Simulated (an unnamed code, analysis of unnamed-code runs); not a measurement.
# MgH2 (P4_2/mnm):V_H, energy along the line between two charge states (+1/0), part 2 of 2

How strongly does a change of charge at V_H couple to the lattice of MgH2 (P4_2/mnm)? We take a cell of 72 host atoms with 1 H taken out, with the states relaxed beforehand.

unnamed code; plane-wave PAW DFT, LDA; two charge states of a defect supercell on the line between their minima, with what follows for optical transitions and capture.

So far. Step 4 (Analysis of the line): ΔQ = 2.517 amu½ Å, ΔR = 0.660 Å, so the mode's mass is 14.5 amu. Point groups read at 0.1 Å tolerance: mm2 (lower state), mm2 (upper state). Step 7 (The coupling): The largest couplings of the defect level to single states of the window: c8 (+2.72 eV) 0.062, c4 (+2.63 eV) 0.0094, c7 (+2.65 eV) 0.0066, v5 (-2.79 eV) 0.0062, c3 (+2.62 eV) 0.0010.

## 8. Masses of the carriers

A charged centre draws or repels the carrier, by a factor that depends on its mass.

The input, masses/input.yaml:

```yaml
crystal:
  lattice:
    - [4.4291245108, 0.0, 0.0]
    - [0.0, 4.4291245108, 0.0]
    - [0.0, 0.0, 2.9731592049]
  atoms:
    - { symbol: Mg, position: [0.5, 0.5, 0.5] }
    - { symbol: Mg, position: [0.0, 0.0, 0.0] }
    - { symbol: H, position: [0.6956127192, 0.6956127192, 0.0] }
    - { symbol: H, position: [0.8043872808, 0.1956127192, 0.5] }
    - { symbol: H, position: [0.3043872808, 0.3043872808, 0.0] }
    - { symbol: H, position: [0.1956127192, 0.8043872808, 0.5] }
basis:
  ecutwfc: 420
  xc_grid: 2
hamiltonian:
  xc: lda
kpoints:
  mp_grid: { grid: [6, 6, 9] }
scf:
  occupations: { method: fixed }
  n_extra_bands: 6
  self_checks: high
output:
  eigenstates:
    kpoints:
      - [0.15625, 0.15625, -0.078125]
      - [0.17739751, 0.15625, -0.078125]
      - [0.13510249, 0.15625, -0.078125]
      - [0.15625, 0.17739751, -0.078125]
      - [0.15625, 0.13510249, -0.078125]
      - [0.15625, 0.15625, -0.06392921]
      - [0.15625, 0.15625, -0.09232079]
      - [0.398438, 0.398438, -0.5]
      - [0.41958551, 0.398438, -0.5]
      - [0.37729049, 0.398438, -0.5]
      - [0.398438, 0.41958551, -0.5]
      - [0.398438, 0.37729049, -0.5]
      - [0.398438, 0.398438, -0.48580421]
      - [0.398438, 0.398438, -0.51419579]
checkpoint:
  read: "../edges.run"
```

On the command line:

```sh
$ dft run input.yaml --threads 4 --pin off --max-ram 7536MiB --backend cpu --events-out ev --progress --plain --runs-dir out
```

Run time: 0.44 s. Hardware: 4 threads of Intel Xeon Platinum 8488C (Sapphire Rapids), shared host; peak memory 0.45 GiB; 1.1 s of CPU time.

Second differences of the edge levels at 0.03 Å⁻¹, averaged as inverse masses over directions and degenerate bands, give 0.47 mₑ for electrons and 0.92 mₑ for holes (no spin–orbit coupling). They enter the Sommerfeld factor and the thermal velocity alone.

## 9. Capture of an electron, charge +1 to 0

The curves, the energy released (gap less level) and the coupling give the rate of capture by emission of many phonons. The lines are broadened by 0.8 of the final state's quantum from a parabola through all points (the command fits its own curves, starred points included); the degeneracy counts equivalent final structures from the two point groups; the ions beyond the cell enter as one more mode, at the host's longitudinal optical energy from its linear-response run.

The input, cc1.electron.yaml:

```yaml
curves:
  runs:
    initial: [cc1.qp1.lm0.5.run, cc1.qp1.lm0.25.run, cc1.qp1.l0.run, cc1.qp1.l0.25.run, cc1.qp1.l0.5.run, cc1.qp1.l0.75.run, cc1.qp1.l1.run, cc1.qp1.l1.25.run, cc1.qp1.l1.5.run]
    final: [cc1.q0_M1.lm0.5.run, cc1.q0_M1.lm0.25.run, cc1.q0_M1.l0.run, cc1.q0_M1.l0.25.run, cc1.q0_M1.l0.5.run, cc1.q0_M1.l0.75.run, cc1.q0_M1.l1.run, cc1.q0_M1.l1.25.run, cc1.q0_M1.l1.5.run]
    polar_host:
      electronic_epsilon: 4.18
      static_epsilon: 10.63
      phonon_energy: "135.2 meV"
energy_released: "0.852 eV"
coupling: 7.68e-05
coupling_at: final
degeneracy: 1
carrier:
  effective_mass: 0.469
  charge_ratio: -1
  epsilon: 10.63
temperatures: [150, 200, 250, 300, 350, 700]
broadening: "21.6 meV"
```

On the command line:

```sh
$ dft capture-carriers cc1.electron.yaml
```

Wall time 0.37 s (4 threads).

The same call with one choice changed, at 300 K:

```csv
change,C (cm³/s),ratio to the first
none,4.05e-12,1
curves fitted to degree 4,4.03e-12,1.00
```

The fitted parabolas miss points or take in starred ones, and a rate that needs many phonons depends steeply on them.

## 10. Capture of a hole, charge 0 to +1

The curves, the energy released (the level) and the coupling give the rate of capture by emission of many phonons. The lines are broadened by 0.8 of the final state's quantum from a parabola through all points (the command fits its own curves, starred points included); the degeneracy counts equivalent final structures from the two point groups; the ions beyond the cell enter as one more mode, at the host's longitudinal optical energy from its linear-response run.

The input, cc1.hole.yaml:

```yaml
curves:
  runs:
    initial: [cc1.q0_M1.lm0.5.run, cc1.q0_M1.lm0.25.run, cc1.q0_M1.l0.run, cc1.q0_M1.l0.25.run, cc1.q0_M1.l0.5.run, cc1.q0_M1.l0.75.run, cc1.q0_M1.l1.run, cc1.q0_M1.l1.25.run, cc1.q0_M1.l1.5.run]
    final: [cc1.qp1.lm0.5.run, cc1.qp1.lm0.25.run, cc1.qp1.l0.run, cc1.qp1.l0.25.run, cc1.qp1.l0.5.run, cc1.qp1.l0.75.run, cc1.qp1.l1.run, cc1.qp1.l1.25.run, cc1.qp1.l1.5.run]
    polar_host:
      electronic_epsilon: 4.18
      static_epsilon: 10.63
      phonon_energy: "135.2 meV"
energy_released: "2.534 eV"
coupling: 0.00278
coupling_at: initial
degeneracy: 1
carrier:
  effective_mass: 0.918
  charge_ratio: 0
  epsilon: 10.63
temperatures: [100, 300, 400, 500, 600, 700]
broadening: "24.3 meV"
```

On the command line:

```sh
$ dft capture-carriers cc1.hole.yaml
```

Wall time 0.46 s (4 threads).

The same call with one choice changed, at 300 K:

```csv
change,C (cm³/s),ratio to the first
none,1.21e-14,1
curves fitted to degree 4,2.63e-15,0.22
a broadening of 0.1 phonon quanta (wrong on purpose),1.20e-14,0.99
"2.934 eV released, off the level's value on purpose (wrong on purpose)",2.38e-16,0.020
the coupling taken at the final minimum (wrong on purpose),1.24e-13,10
```

The fitted parabolas miss points or take in starred ones, and a rate that needs many phonons depends steeply on them.

## 11. Results

- level (plus 1/0) above the valence top: 2.53 eV
- ΔQ: 2.52 amu½ Å
- relaxation energy of charge plus 1: 0.69 eV
- relaxation energy of charge 0: 0.58 eV
- effective phonon of charge 0: 28 meV
- Huang–Rhys factor of charge 0: 20.7
- vertical level, plus 1 to 0: 3.41 eV above the valence top
- vertical level, 0 to plus 1: 1.54 eV above the valence top
- coupling to the filled band states v2 v3 v4 v5 v6: 0.0028 eV amu⁻½ Å⁻¹
- coupling to the empty band states c1: 7.7e-5 eV amu⁻½ Å⁻¹

A change of charge +1/0 moves the atoms by ΔQ = 2.52 amu½ Å and the cell's lattice takes up 0.69 eV (charge +1) and 0.58 eV (charge 0). From the lower to the upper state's minimum the largest moves are 0.26 to 0.30 Å, by 3 Mg atoms, 1.9 Å from the defect's centre. From the cell's curves alone, an electron falling from the conduction bottom emits at 0.27 eV, and lifting it back takes 1.54 eV. For 0 to +1, the corrected one-particle levels (2.30 and 0.88 eV) miss the vertical level from total energies (1.54 eV) by up to 0.76 eV; LDA's curvature in the occupation and the error of the finite-size corrections both go into that miss. With the corrections the emission is -0.02 eV, not 0.27: the difference comes from what the ions beyond the cell would take up later and the corrections and alignments at the two structures. Along this line the defect level barely couples to the empty band states taken, so the printed electron coefficient (4.1e-12 cm³/s at 300 K) isn't taken as a result: other states of the band, or modes off this line, can couple more. Along this line the defect level barely couples to the filled band states taken, so the printed hole coefficient (1.2e-14 cm³/s at 300 K) isn't taken as a result: other states of the band, or modes off this line, can couple more. The band states that the cell holds at the zone centre lie 1.37 eV farther apart than the gap, either because an edge doesn't fold onto this point or because the defect and the small cell push them apart; a coupling or rate may be that of a state off the edge. One coordinate stands for all modes. Where the curves cross high up or not at all, a rate falls steeply with the energy released, so the functional's gap error can move it by orders of magnitude. Ions beyond the cell can't answer the change of charge, so relaxation energies and S on the line, which come from uncorrected cell energies, are too small in ionic hosts, in small cells by a factor that can pass two. The runs told in this session's steps took 2.1 min of wall time together, on 4 threads. Keep in mind: sampling at the zone centre alone can move energies of charged and open-shell states by tenths of an eV or more in cells of this size; the images are only 8.9 Å apart; LDA makes the gap too small and tends to spread out bound carriers.

[Logs are printed without paths, hosts, clocks, repeated set-up lines and the standing remarks that a program may print on its own settings, such as how far it seeks lower states.]

[Hosts, paths, dates, database ids (printed as entryN), source tags and the programs' standing remarks are cut or masked in the printed files.]

[For some hosts the program warned that the k-mesh of the response run may be too coarse for force constants and the static dielectric constant; such warnings are not shown here.]
